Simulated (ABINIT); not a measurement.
**Quasiparticle gap of CsAuBr3 (I4/mmm) in ABINIT**

Aim: the G0W0 gap of CsAuBr3 (I4/mmm) on LDA, step by step.

Main program and level: ABINIT 10.8.3; LDA and many-body steps on it, plane waves.

## (1) The structure

It takes space group I4/mmm (No. 139, tetragonal). The conventional cell has a = 7.759 Å, b = 7.759 Å, c = 11.308 Å, α = 90.00°, β = 90.00°, γ = 90.00°. Nearest to Cs lie 12 Br at 3.90 to 3.95 Å. Nearest to Au lie 4 Br at 2.44 Å. Nearest to Au lie 6 Br at 2.40 to 3.05 Å. Nearest to Br lie 2 Au at 2.44 to 3.05 Å and 4 Cs at 3.95 Å. Br has 2 Au at 2.40 to 3.25 Å and 4 Cs at 3.90 Å nearest. Farther neighbours and most contacts between anions are not listed.

The cell and positions come from the Crystallography Open Database and are kept as given unless a step says otherwise. Spin-orbit coupling is left out unless a step names it.

## (2) Ground state

This step: ABINIT 10.8.3; DFT, LDA, plane waves, norm-conserving pseudopotentials.

The ground-state density comes first.

run.abi

```
acell 3*1.0 Angstrom
rprim 
  -3.879600000000 3.879600000000 5.653950000000
  3.879600000000 -3.879600000000 5.653950000000
  3.879600000000 3.879600000000 -5.653950000000
ntypat 3
znucl 55 79 35
natom 10
typat 1 1 2 2 3 3 3 3 3 3
xred 
  0.750000000000 0.250000000000 0.500000000000
  0.250000000000 0.750000000000 0.500000000000
  0.000000000000 0.000000000000 0.000000000000
  0.500000000000 0.500000000000 0.000000000000
  0.222000000000 0.222000000000 0.444000000000
  0.222000000000 0.778000000000 0.000000000000
  0.778000000000 0.778000000000 0.556000000000
  0.778000000000 0.222000000000 0.000000000000
  0.712200000000 0.712200000000 0.000000000000
  0.287800000000 0.287800000000 0.000000000000
pp_dirpath "pseudos"
pseudos "Cs.upf, Au.upf, Br.upf"
ecut 28
ngkpt 4 4 4
nshiftk 1
shiftk 0 0 0
kptopt 1
chksymbreak 0
nband 58
occopt 1
tolvrs 1e-08
nstep 60
prtwf 0
optforces 0
optstress 0
indata_prefix "in"
outdata_prefix "out"
tmpdata_prefix "tmp"
```

On the command line:

```console
$ OMP_NUM_THREADS=1 mpirun -n 4 abinit run.abi > log
```

Numbers of over 12 decimals in the logs are rounded to 6 here.

The program printed:

```text
.Version 10.8.3 of ABINIT. v10.8.2 released Aug 2026.

 Symmetries : space group I4/m m m (#139); Bravais tI (body-center tetrag.)
================================================================================
 Values of the parameters that define the memory need of the present run
     intxc =       0    ionmov =       0      iscf =       7    lmnmax =       8
     lnmax =       8     mgfft =      72  mpssoang =       4    mqgrid =    3001
     natom =      10  nloc_mem =       1    nspden =       1   nspinor =       1
    nsppol =       1      nsym =      16    n1xccc =    2501    ntypat =       3
    occopt =       1   xclevel =       1
-    mband =          58        mffmem =           1         mkmem =           4
       mpw =       16280          nfft =      373248          nkpt =          13
================================================================================
  Rough estimation (10% accuracy) of disk space for files :
================================================================================

--------------------------------------------------------------------------------
------------- Echo of variables that govern the present computation ------------
--------------------------------------------------------------------------------
 -outvars: echo values of preprocessed input variables --------
            acell      1.8897261259E+00  1.8897261259E+00  1.8897261259E+00 Bohr

      chksymbreak           0
             ecut      2.80000000E+01 Hartree
-          fftalg         312

              ixc       -1012
              kpt      0.00000000E+00  0.00000000E+00  0.00000000E+00
                       2.50000000E-01  0.00000000E+00  0.00000000E+00
                       5.00000000E-01  0.00000000E+00  0.00000000E+00
                       2.50000000E-01  2.50000000E-01  0.00000000E+00
                       5.00000000E-01  2.50000000E-01  0.00000000E+00
                      -2.50000000E-01  2.50000000E-01  0.00000000E+00
                       5.00000000E-01  5.00000000E-01  0.00000000E+00
                       2.50000000E-01  2.50000000E-01  2.50000000E-01
                      -2.50000000E-01  2.50000000E-01  2.50000000E-01
                       5.00000000E-01  5.00000000E-01  2.50000000E-01
                      -2.50000000E-01  5.00000000E-01  2.50000000E-01
[...]
kptrlatt        4    0    0      0    4    0      0    0    4
          kptrlen      5.86510518E+01
P           mkmem           4
            natom          10
            nband          58
            ngfft          72      72      72
             nkpt          13
            nstep          60
             nsym          16
           ntypat           3
              occ      2.000000  2.000000  2.000000  2.000000  2.000000  2.000000
                       2.000000  2.000000  2.000000  2.000000  2.000000  2.000000
                       2.000000  2.000000  2.000000  2.000000  2.000000  2.000000
                       2.000000  2.000000  2.000000  2.000000  2.000000  2.000000
                       2.000000  2.000000  2.000000  2.000000  2.000000  2.000000
                       2.000000  2.000000  2.000000  2.000000  2.000000  2.000000
                       2.000000  2.000000  2.000000  2.000000  2.000000  2.000000
                       2.000000  2.000000  2.000000  2.000000  2.000000  2.000000
                       2.000000  0.000000  0.000000  0.000000  0.000000  0.000000
                       0.000000  0.000000  0.000000  0.000000
        optforces           0
        optstress           0
            prtwf           0
            rprim     -3.8796000000E+00  3.8796000000E+00  5.6539500000E+00
[...]
spgroup         139

           tolvrs      1.00000000E-08

             xred      7.5000000000E-01  2.5000000000E-01  5.0000000000E-01
[...]
znucl       55.00000   79.00000   35.00000

================================================================================

 chkinp: Checking input parameters for consistency.

================================================================================
== DATASET  1 ==================================================================
-   mpi_nproc: 4, omp_nthreads: 1 (-1 if OMP is not activated)

--- !DatasetInfo
iteration_state: {dtset: 1, }
dimensions: {natom: 10, nkpt: 13, mband: 58, nsppol: 1, nspinor: 1, nspden: 1, mpw: 16280, }
cutoff_energies: {ecut:  28.0, pawecutdg:  -1.0, }
electrons: {nelect:   9.80000000E+01, charge:   0.00000000E+00, occopt:   1.00000000E+00, tsmear:   1.00000000E-02, }

 Real(R)+Recip(G) space primitive vectors, cartesian coordinates (Bohr,Bohr^-1):
 R(1)= -7.3313815  7.3313815 10.6844170  G(1)=  0.0000000  0.0682000  0.0467971
 R(2)=  7.3313815 -7.3313815 10.6844170  G(2)=  0.0682000  0.0000000  0.0467971
 R(3)=  7.3313815  7.3313815-10.6844170  G(3)=  0.0682000  0.0682000  0.0000000
 Unit cell volume ucvol=  2.2971135E+03 bohr^3
 Angles (23,13,12)=  1.20998783E+02  1.20998783E+02  8.82785913E+01 degrees

 getcut: wavevector=  0.0000  0.0000  0.0000  ngfft=  72  72  72
         ecut(hartree)=     28.000   => boxcut(ratio)=   2.03066

--- Pseudopotential description ------------------------------------------------
- Cs Generated using ONCVPSP code by D. R. Hamann
- 55.00000   9.00000  201201                  znucl, zion, pspdat
[...]
pspatm : epsatm=   10.24179696
         --- l  ekb(1:nproj) -->
[...]
pspatm: atomic psp has been read  and splines computed

   1.65946116E+04                                ecore*ucvol(ha*bohr**3)
--------------------------------------------------------------------------------

_setup2: Arith. and geom. avg. npw (full set) are   16254.766   16254.755

================================================================================

--- !BeginCycle
iteration_state: {dtset: 1, }
solver: {iscf: 7, nstep: 60, nline: 4, wfoptalg: 0, }
tolerances: {tolvrs: 1.00E-08, }

     iter   Etot(hartree)      deltaE(h)  residm     vres2
 ETOT  1  -434.90014258396    -4.349E+02 9.285E-02 6.724E+03
 ETOT  2  -435.72421161846    -8.241E-01 2.429E-02 7.249E+03
 ETOT  3  -436.91856568475    -1.194E+00 1.403E-02 5.348E+02
 ETOT  4  -436.97944218238    -6.088E-02 3.512E-03 1.120E+02
 ETOT  5  -436.99060103570    -1.116E-02 3.494E-03 2.370E+01
 ETOT  6  -436.99257168180    -1.971E-03 1.046E-03 5.342E+00
 ETOT  7  -436.99303018539    -4.585E-04 5.996E-04 3.819E-01
 ETOT  8  -436.99306303741    -3.285E-05 4.204E-04 1.136E-02
 ETOT  9  -436.99306368776    -6.503E-07 2.998E-04 3.451E-03
 ETOT 10  -436.99306409360    -4.058E-07 2.523E-04 8.811E-06
 ETOT 11  -436.99306409552    -1.920E-09 1.495E-04 4.399E-07
 ETOT 12  -436.99306409563    -1.094E-10 1.103E-04 7.373E-08
 ETOT 13  -436.99306409570    -7.151E-11 6.039E-05 7.601E-09

 At SCF step   13       vres2   =  7.60E-09 < tolvrs=  1.00E-08 =>converged.

--- !ResultsGS
iteration_state: {dtset: 1, }
comment   : Summary of ground state results
lattice_vectors:
- [ -7.3313815,   7.3313815,  10.6844170, ]
- [  7.3313815,  -7.3313815,  10.6844170, ]
- [  7.3313815,   7.3313815, -10.6844170, ]
lattice_lengths: [  14.88809,   14.88809,   14.88809, ]
lattice_angles: [120.999, 120.999,  88.279, ] # degrees, (23, 13, 12)
lattice_volume:   2.2971135E+03
convergence: {deltae: -7.151E-11, res2:  7.601E-09, residm:  6.039E-05, diffor:  0.000E+00, }
etotal    :  -4.36993064E+02
entropy   :   0.00000000E+00
fermie    :   7.11958228E-02
cartesian_stress_tensor: null
pressure_GPa: null
xred      :
- [  7.5000E-01,   2.5000E-01,   5.0000E-01, Cs]
- [  2.5000E-01,   7.5000E-01,   5.0000E-01, Cs]
- [  0.0000E+00,   0.0000E+00,   0.0000E+00, Au]
- [  5.0000E-01,   5.0000E-01,  -3.5787E-18, Au]
- [  2.2200E-01,   2.2200E-01,   4.4400E-01, Br]
- [  2.2200E-01,   7.7800E-01,   1.6069E-18, Br]
- [  7.7800E-01,   7.7800E-01,   5.5600E-01, Br]
- [  7.7800E-01,   2.2200E-01,  -1.3827E-17, Br]
- [  7.1220E-01,   7.1220E-01,  -5.0974E-18, Br]
- [  2.8780E-01,   2.8780E-01,  -2.0599E-18, Br]
cartesian_forces: null
force_length_stats: {min: null, max: null, mean: null, }

 Integrated electronic density in atomic spheres:
 ------------------------------------------------
 Atom  Sphere_radius  Integrated_density
[...]
================================================================================

 ----iterations are completed or convergence reached----

 Mean square residual over all n,k,spin=   21.019E-08; max=  60.391E-06
 reduced coordinates (array xred) for   10 atoms
[...]
0.222000000000      0.778000000000      0.000000000000
       0.778000000000      0.778000000000      0.556000000000
       0.778000000000      0.222000000000     -0.000000000000
       0.712200000000      0.712200000000     -0.000000000000
       0.287800000000      0.287800000000     -0.000000000000
 rms dE/dt=  0.0000E+00; max dE/dt=  0.0000E+00; dE/dt below (all hartree)
    1       0.000000000000      0.000000000000      0.000000000000
    2       0.000000000000      0.000000000000      0.000000000000
    3       0.000000000000      0.000000000000      0.000000000000
    4       0.000000000000      0.000000000000      0.000000000000
    5       0.000000000000      0.000000000000      0.000000000000
    6       0.000000000000      0.000000000000      0.000000000000
    7       0.000000000000      0.000000000000      0.000000000000
    8       0.000000000000      0.000000000000      0.000000000000
    9       0.000000000000      0.000000000000      0.000000000000
[...]
cartesian coordinates (angstrom) at end:
[...]
6      2.157058    -2.157058     5.653950
    7      2.157058     2.157058     5.653950
    8     -2.157058     2.157058     5.653950
    9      0.000000    -0.000000     8.053486
   10     -0.000000     0.000000     3.254414
 length scales=  1.889726125908  1.889726125908  1.889726125908 bohr
              =  1.000000000000  1.000000000000  1.000000000000 angstroms
 prteigrs : about to open file out_EIG
 Fermi (or HOMO) energy (hartree) =   0.07120   Average Vxc (hartree)=  -0.32866
 Eigenvalues (hartree) for nkpt=  13  k points:
 kpt#   1, nband= 58, wtk=  0.01563, kpt=  0.0000  0.0000  0.0000 (reduced coord)
  -3.80839   -3.75870   -2.02376   -2.02376   -2.00258   -1.97715   -1.96320   -1.96320
  -0.66982   -0.66951   -0.46476   -0.44332   -0.44332   -0.44302   -0.44237   -0.43565
  -0.18753   -0.18753   -0.18729   -0.18410   -0.18363   -0.18363   -0.14520   -0.13604
  -0.11414   -0.10340   -0.07605   -0.07605   -0.05166   -0.05166   -0.04896   -0.04896
  -0.04152   -0.03354   -0.01498   -0.01254    0.01888    0.01888    0.02117    0.02283
   0.02750    0.03239    0.03239    0.03482    0.03482    0.04535    0.05294    0.05767
   0.05767    0.13678    0.17775    0.22772    0.24844    0.24961    0.25259    0.25485
   0.25485    0.27696
 prteigrs : prtvol=0 or 1, do not print more k-points.

--- !EnergyTerms
iteration_state     : {dtset: 1, }
comment             : Components of total free energy in Hartree
kinetic             :  1.21511042838839E+02
hartree             :  1.42546753799216E+02
xc                  : -9.49775607630032E+01
Ewald energy        : -2.24896401501764E+02
psp_core            :  7.22411471860970E+00
local_psp           : -4.13493612936601E+02
non_local_psp       :  2.50925997489987E+01
total_energy        : -4.36993064095703E+02
total_energy_eV     : -1.18911870539229E+04
band_energy         : -5.03734206676835E+01

== END DATASET(S) ==============================================================
================================================================================

 -outvars: echo values of variables after computation  --------
           etotal     -4.3699306410E+02
            nband          58
             nkpt          13
          spgroup         139
 [... the other variables as echoed above ...]

 Calculation completed.
```

The job ended after 5.6 min (4 MPI ranks of Arm Neoverse V1, shared host; peak memory 0.78 GiB).

This step gave:

- total energy: -11891.1871 eV
- gap: 0.8942 eV
- k of the valence top: -0.25, 0.25, 0.25
- k of the conduction bottom: -0.25, 0.25, 0.25
- least direct gap: 0.8942 eV

The gap is direct, at (-0.250, 0.250, 0.250).

[end of part 1 of 3]

[Paths, hosts, dates, memory and timing lines, banners, echoed tables and standing remarks are left out of the program output.]

[Logs are printed without paths, hosts, clocks, repeated set-up lines and the standing remarks that a program may print on its own settings, such as how far it seeks lower states.]

[Runs of the session that timed out or met a known fault of the program may be left out.]

[Hosts, paths, dates, database ids (printed as entryN), source tags and the programs' standing remarks are cut or masked in the printed files.]

[G0W0 gaps are taken among the corrected bands and points alone; a level outside them can change the order at an edge.]

[Where the unnamed code stands beside ABINIT at settings called matched, ABINIT's density can come from a denser mesh and the files from another edition; pairs whose starting gaps differed by over 0.03 eV were left out, so agreement reads better than it is.]
